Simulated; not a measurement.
# V_O (site 2) (−1) in a 96-atom cell of ZrO2 (P2_1/c), part 2 of 2

Wanted: the geometry of V_O (site 2) at charge −1 in ZrO2 (P2_1/c), and the states that it brings. We take a cell of 96 host atoms with 1 O taken out.

Plane-wave PAW DFT, r2SCAN; relaxation and single points of a defect supercell at fixed charge in a uniform background.

So far: Starting point; Relaxing the atoms, r2SCAN.

### Step 2. Relaxing the atoms, r2SCAN (continued)

Level of this step: plane-wave PAW DFT, r2SCAN; relaxation of all atoms of a defect supercell at fixed charge in a uniform background; PAW set soft_1.

The steps of the relaxation:

```
step  energy less that of the first step (eV)  largest force component (eV/Å)
   1                                   0.0000                          1.7491
   2                                  -1.3000                          1.1262
   3                                  -1.9603                          0.2920
   4                                  -1.8147                          0.8955
   5                                  -1.9688                          0.4044
   6                                  -1.9986                          0.2656
   7                                  -2.0016                          0.1153
   8                                  -2.0085                          0.0782
   9                                  -2.0112                          0.0405
  10                                  -2.0116                          0.0304
  11                                  -2.0118                          0.0264
  12                                  -2.0121                          0.0027
```

Relaxation step 4 was tried and not accepted.

The atoms that moved most (Å, from the sites as typed, ahead of the random displacement, the mean shift of all atoms taken out):

```
atom      dx      dy      dz  length
Zr49  -0.057  -0.065   0.038   0.095
 O58   0.054   0.015  -0.045   0.072
Zr51   0.053   0.029   0.030   0.068
 O67   0.007  -0.020  -0.059   0.063
 O71  -0.037   0.027   0.024   0.052
Zr61   0.000  -0.014  -0.048   0.050
 O66  -0.039  -0.009   0.006   0.041
 O57   0.033   0.002   0.001   0.033
```

The largest force component ends at 0.0027 eV/Å, within the tolerance of 0.02 eV/Å. The energy fell by 2.01 eV, counted from the randomly displaced start.

Neighbours of the ideal centre at the end:

```
atom  distance (Å)
Zr49         2.078
Zr51         2.104
Zr61         2.229
Zr87         2.264
 O71         2.527
 O66         2.599
 O67         2.603
 O56         2.650
```

### Step 3. Levels and charges at this geometry

Defect states can disperse in a cell of this size, so the energy is taken again at a 2×2×2 shifted mesh, on the relaxed structure. This run also reports how far each state near the gap is spread, and the spin density at the nuclei.

The sampling is now a 2×2×2 shifted mesh.

Contents of qm1_M1.point/input.yaml:

```yaml
crystal:
  checkpoint: "../qm1_M1.relax.run"
  host: checkpoint
total_charge: -1
basis:
  ecutwfc: 500
  xc_grid: 2
hamiltonian:
  xc: r2scan
  pseudopotentials: { kind: paw, paw: { folder: soft_1 } }
kpoints:
  mp_grid: { grid: [2, 2, 2], shift: [0.5, 0.5, 0.5] }
magnetization:
  spin_polarized: true
  initial_magnetization: 1
  spin_locking: { lock_magnetization: hard }
scf:
  occupations: { method: fermi_dirac, width: 0.01 }
  max_iter: 100
output:
  forces: true
  eigenvalues: true
  charged_corrections:
    epsilon: [[5.41, 0.0, 0.17], [0.0, 5.46, 0.0], [0.17, 0.0, 5.06]]
    static_epsilon: [[24.57, 0.0, 1.56], [0.0, 22.75, 0.0], [1.56, 0.0, 17.9]]
    defect_position: [0.724802, 0.371314, 0.488953]
  eigenstates: { localisation: true }
  populations: true
  efg: {}
checkpoint:
  read: "../qm1_M1.relax.run"
  write: "../qm1_M1.point.run"
  compress: false
  write_wavefunctions: false
  write_every: 100000
```

Command:

```bash
dft run input.yaml --threads 8 --pin off --max-ram 15073MiB --backend cpu --events-out ev --progress --plain --runs-dir out
```

Numbers of over 12 decimals in the logs are rounded to 6 here.

Log:

```text
[...]
crystal.checkpoint: the structure is that of <dir>, a `relax` run, at its step 12: its result, under r2scan at a charge of -1 e; 95 atoms read, 0 with a starting moment; crystal.structure_sha256 for this input is
Zr: output.efg is read without spin–orbit coupling, which moves field gradients at and beside such atoms by some per cent and up to a factor of two; PAW files take it under magnetization.noncollinear and magnetization.spin_orbit
[...]
Crystal: 95 atoms, lattice volume = 1132.759 Å³
Basis set: ecut = 500 eV, 28759 PW (Γ), exchange–correlation on 160×160×160 points (8 copies of the dense FFT grid, shifted against one another)
Bands: 477, of which v1, the nominal top of the filled ones, is band 382 counted from 1 (381 counted from 0)
Symmetry: 1 space group operations
[...]
k-points: 4 of 8 (time reversal used)
[...]
Stability of the state it starts from, as read at its close in the collinear treatment: not read, because the mixer in use, unlike msr1, does not test its closes by its own steps (another_mixer); its run was given moments
Starting moments: Σ|m| = 1 μB on 95 of 95 sites; this step starts from the density that it was given
[...]
SCF iter   9: F=-170237.785400 eV  HF=-170237.785400 eV  |F-HF|=2.62e-10  |Δ(HF+E_count)|=   6.46e-9  Δρ=5.27e-7 (↑5.27e-7 ↓4.87e-7)  dr2=1.02e-8  dr2_τ=1.12e-10  dr2_m=2.17e-10  M=1.000 μB ∫|m|=1.112 μB  ethr=2.91e-12  ⟨swp⟩=3.0  Hψ=9704  notcnv=0
SCF 1 converged in 9 iterations: F = -170237.785400 eV  dr2 = 1.02e-8
[...]
this state was not tested for a lower state beside it, because the mixer in use, unlike msr1, does not test its closes by its own steps (another_mixer; see scf.mixing.algorithm and scf.lower_state_search)
SCF converged after 9 iterations
Magnetization: 1.0000 μB (382.0000 up, 381.0000 down)
Absolute magnetization: 1.1259 μB (∫|ρ↑−ρ↓|, with the PAW one-centre terms)
[...]
Per-site moments (μB) at R_I (Å): [(0.00705298, 0.842704), (0.00214519, 0.846820), (0.011332, 0.837562), [... 92 left out ...]
Free energy (F): -170237.785400 eV
[...]
Internal energy: -170237.785400 eV  (E = F + TS)
E sigma→0 (E₀):  -170237.785400 eV
Fermi energy:    13.965955 (↑ 13.973437, ↓ 13.362081) eV
[...]
--- Forces (eV/Å), atoms counted from 1 ---
  atom   1  Zr    -0.00583247     0.00357126     0.00357552
  atom   2  Zr    -0.00680125     0.00330778     0.00698046
  [... 8 atoms left out ...]
  atom  11  O     -0.00454889     0.00297207     0.00137471
  [... 37 atoms left out ...]
  atom  49  Zr    -0.02421511    -0.00297242     0.02183166
  [... 1 atom left out ...]
  atom  51  Zr     0.01033943    -0.00457811    -0.00749157
  [... 4 atoms left out ...]
  atom  56  O     -0.00668492    -0.00058833    -0.00711179
  [... 4 atoms left out ...]
  atom  61  Zr     0.00592025     0.00399324    -0.00381085
  [... 4 atoms left out ...]
  atom  66  O     -0.01688530     0.00318512     0.01437755
  atom  67  O     -0.00511293    -0.00063684     0.00328257
  [... 3 atoms left out ...]
  atom  71  O      0.00371526    -0.00407383     0.00171460
  [... 15 atoms left out ...]
  atom  87  Zr     0.00331155    -0.00313666    -0.00071837
  [... 2 atoms left out ...]
  atom  90  O      0.01451651     0.01481429    -0.00149403
  [... 5 atoms left out ...]
  max |Σ_I F_I| component: 3.31e-3 eV/Å
--- PAW observables at the nuclei: V_zz in 10²¹ V/m², potentials from the cell's mean, atoms counted from 1 ---
  [... 20 lines on atoms farther from the defect left out ...]
  atom  11  O  V_zz =    -0.788377   η = 0.9440   by run symmetry: allowed
            electrostatic potential = -627.798598 V   contact ρ = 2155.463832 e/Å³   contact ρ_s (e/Å³): all electrons +0.001064, valence +0.001522
  [... 74 lines on atoms farther from the defect left out ...]
  atom  49  Zr V_zz =    +6.838861   η = 0.2789   by run symmetry: allowed
[...]
atom  51  Zr V_zz =    +9.946626   η = 0.4922   by run symmetry: allowed
[...]
atom  56  O  V_zz =    +1.428359   η = 0.3287   by run symmetry: allowed
[...]
atom  61  Zr V_zz =    -5.519086   η = 0.9004   by run symmetry: allowed
[...]
atom  66  O  V_zz =    +2.098353   η = 0.2064   by run symmetry: allowed
[...]
atom  67  O  V_zz =    +1.120486   η = 0.3639   by run symmetry: allowed
[...]
atom  71  O  V_zz =    +1.047886   η = 0.6363   by run symmetry: allowed
[...]
atom  87  Zr V_zz =    +8.169598   η = 0.1714   by run symmetry: allowed
[...]
atom  90  O  V_zz =    -0.966256   η = 0.7680   by run symmetry: allowed
[...]
F Makov-Payne    = n/a  (the rows are of the electrons' constant alone; dft place-levels tells what screens the charge)
[...]
--- Band table (eV; the first three rows and the last of 8) ---
[...]
[... further k-points left out ...]
--- Löwdin populations: 95 sites ---
  site symbol       q [e]    m [muB]
     0     Zr     10.4670     0.0169
     1     Zr     10.4578     0.0062
  [... 8 atoms left out ...]
    10      O      6.7059    -0.0002
  [... 37 atoms left out ...]
    48     Zr     10.7918     0.3172
  [... 1 atom left out ...]
    50     Zr     10.7262     0.2323
  [... 4 atoms left out ...]
    55      O      6.7340     0.0019
  [... 4 atoms left out ...]
    60     Zr     10.7004     0.1033
  [... 4 atoms left out ...]
    65      O      6.7270     0.0114
    66      O      6.7486    -0.0025
  [... 3 atoms left out ...]
    70      O      6.6774    -0.0029
  [... 15 atoms left out ...]
    86     Zr     10.6153     0.0845
  [... 2 atoms left out ...]
    89      O      6.7417     0.0033
  [... 5 atoms left out ...]
  spilling = 0.004291 (of n_electrons = 763.000000)
```

Wall time 5.6 min (8 threads of Arm Neoverse V2, shared host); peak memory 11 GiB.

Under r2SCAN at a 2×2×2 shifted mesh the largest force component on this structure is 0.02 eV/Å.

From eigenstates.tsv, first k-point; energies on the run's zero. The participation number counts the atoms that a state is spread over, of 95; bands count from 0.

```
spin  band  energy (eV)  occupation  participation  largest share on  share
down   375        9.525        1.00           44.8               O58   0.05
down   376        9.586        1.00           62.8               O82   0.03
down   377        9.640        1.00           42.9               O94   0.04
down   378        9.819        1.00           33.9               O29   0.06
down   379        9.843        1.00           36.4               O53   0.05
down   380       12.547        1.00            7.6              Zr49   0.21
down   381       14.181        0.00           57.4              Zr51   0.05
down   382       14.294        0.00           58.5              Zr49   0.04
down   383       14.436        0.00           62.0              Zr37   0.03
down   384       14.479        0.00           31.4              Zr51   0.08
down   385       14.533        0.00           51.8              Zr25   0.05
  up   376        9.583        1.00           62.4               O82   0.03
  up   377        9.637        1.00           43.0               O94   0.04
  up   378        9.815        1.00           32.2               O29   0.06
  up   379        9.840        1.00           34.0               O53   0.05
  up   380       12.323        1.00            7.7              Zr49   0.22
  up   381       13.753        1.00           10.8              Zr49   0.21
  up   382       14.211        0.00           51.6              Zr87   0.05
  up   383       14.342        0.00           54.9              Zr51   0.04
  up   384       14.426        0.00           60.2              Zr40   0.03
  up   385       14.513        0.00           55.7              Zr25   0.04
  up   386       14.546        0.00           41.6              Zr39   0.06
```

Under r2SCAN at the first k-point of a 2×2×2 shifted mesh, the highest filled state is spin up, spread over 11 of 95 atoms, and the lowest empty one, 0.43 eV above it, is spin down, spread over 57 of 95 atoms.

Valence electrons by atom (Löwdin), nearest atoms first, with the excess over far atoms of the same element, which can also hold differences between inequivalent host sites (the log counts sites from 0):

```
atom  distance from the centre (Å)  electrons  excess
Zr49                          2.08     10.792   0.330
Zr51                          2.10     10.726   0.265
Zr61                          2.23     10.700   0.239
Zr87                          2.26     10.615   0.154
 O71                          2.53      6.677  -0.058
 O66                          2.60      6.727  -0.008
 O67                          2.60      6.749   0.014
 O56                          2.65      6.734  -0.001
```

The largest moments in the atoms' spheres: Zr49 0.11, Zr51 0.08, Zr61 0.03, Zr87 0.03, O66 0.02, Zr3 0.01 μB.

Isotropic hyperfine couplings from the contact spin densities (Fermi contact term with core polarisation, no dipolar part), the largest:

```
atom  isotope  distance from the centre (Å)  contact spin density (e/Å³)  A (MHz)
Zr49     91Zr                          2.08                       -0.528     32.6
Zr51     91Zr                          2.10                       -0.513     31.7
Zr87     91Zr                          2.26                        0.330    -20.4
Zr61     91Zr                          2.23                       -0.249     15.4
Zr63     91Zr                          4.02                        0.156     -9.7
 O89      17O                          4.31                       0.0698     -6.3
 Zr3     91Zr                          4.94                      -0.0972      6.0
 O66      17O                          2.60                       0.0502     -4.5
 O58      17O                          3.33                       0.0434     -3.9
Zr85     91Zr                          4.62                       0.0426     -2.6
```

From the caveats of place-levels on the r2SCAN run of this state at a 2×2×2 shifted mesh, each cut to its opening words:

- charge −1 (1 μB): flagged: stability check not made

### Step 4. What came out

```
charge                                                                 : −1
total moment                                                           : 1.00 μB, locked in the input
energy gained in the first finished relaxation of this state as set up : 2.01 eV, from the randomly displaced start
largest displacement from the ideal sites                              : 0.10 Å
atoms nearest to the centre                                            : Zr 2.08, Zr 2.10, Zr 2.23, Zr 2.26, O 2.53, O 2.60, O 2.60, O 2.65 Å
correction by place-levels, image charge and alignment (r2SCAN)        : 0.15 eV
highest filled state at the first k-point                              : spin up, spread over 11 of 95 atoms
lowest empty state at the first k-point                                : 0.43 eV above it, spin down, spread over 57 of 95 atoms
largest contact hyperfine coupling                                     : 33 MHz (91Zr, Zr49)
```

**Reading.** At charge −1 the cell relaxes by 2.01 eV from its start (a figure that depends in part on that start) in its first finished relaxation; after the last one (r2SCAN) atoms stand up to 0.10 Å from the ideal sites; at the first k-point the highest filled state is spread over 11 of 95 atoms and the lowest empty one lies 0.43 eV above it. place-levels (r2SCAN) holds charge −1 at 1 μB, and puts (0/−1) at 4.14 eV above the valence top, with a gap of 4.16 eV. The energy fell by 2.012 eV from the randomly displaced start; against the sites as typed, Zr49 ends farthest off, by 0.10 Å, once the mean shift is taken out. Against a neutral run at the same places, place-levels reads the difference in charge as narrow (1.52 Å where it is widest against the cell, wide from 1.76 Å); the carrier so read can be that of either run. Limits: r2SCAN makes the gap too small and tends to spread out bound carriers.

[Logs are printed without paths, hosts, clocks, repeated set-up lines and the standing remarks that a program may print on its own settings, such as how far it seeks lower states.]

[Hosts, paths, dates, database ids (printed as entryN), source tags and the programs' standing remarks are cut or masked in the printed files.]

[A defect's name tells the site on which it was built; relaxed atoms can leave that site.]

[For some hosts the program warned that the k-mesh of the response run may be too coarse for force constants and the static dielectric constant; such warnings are not shown here.]
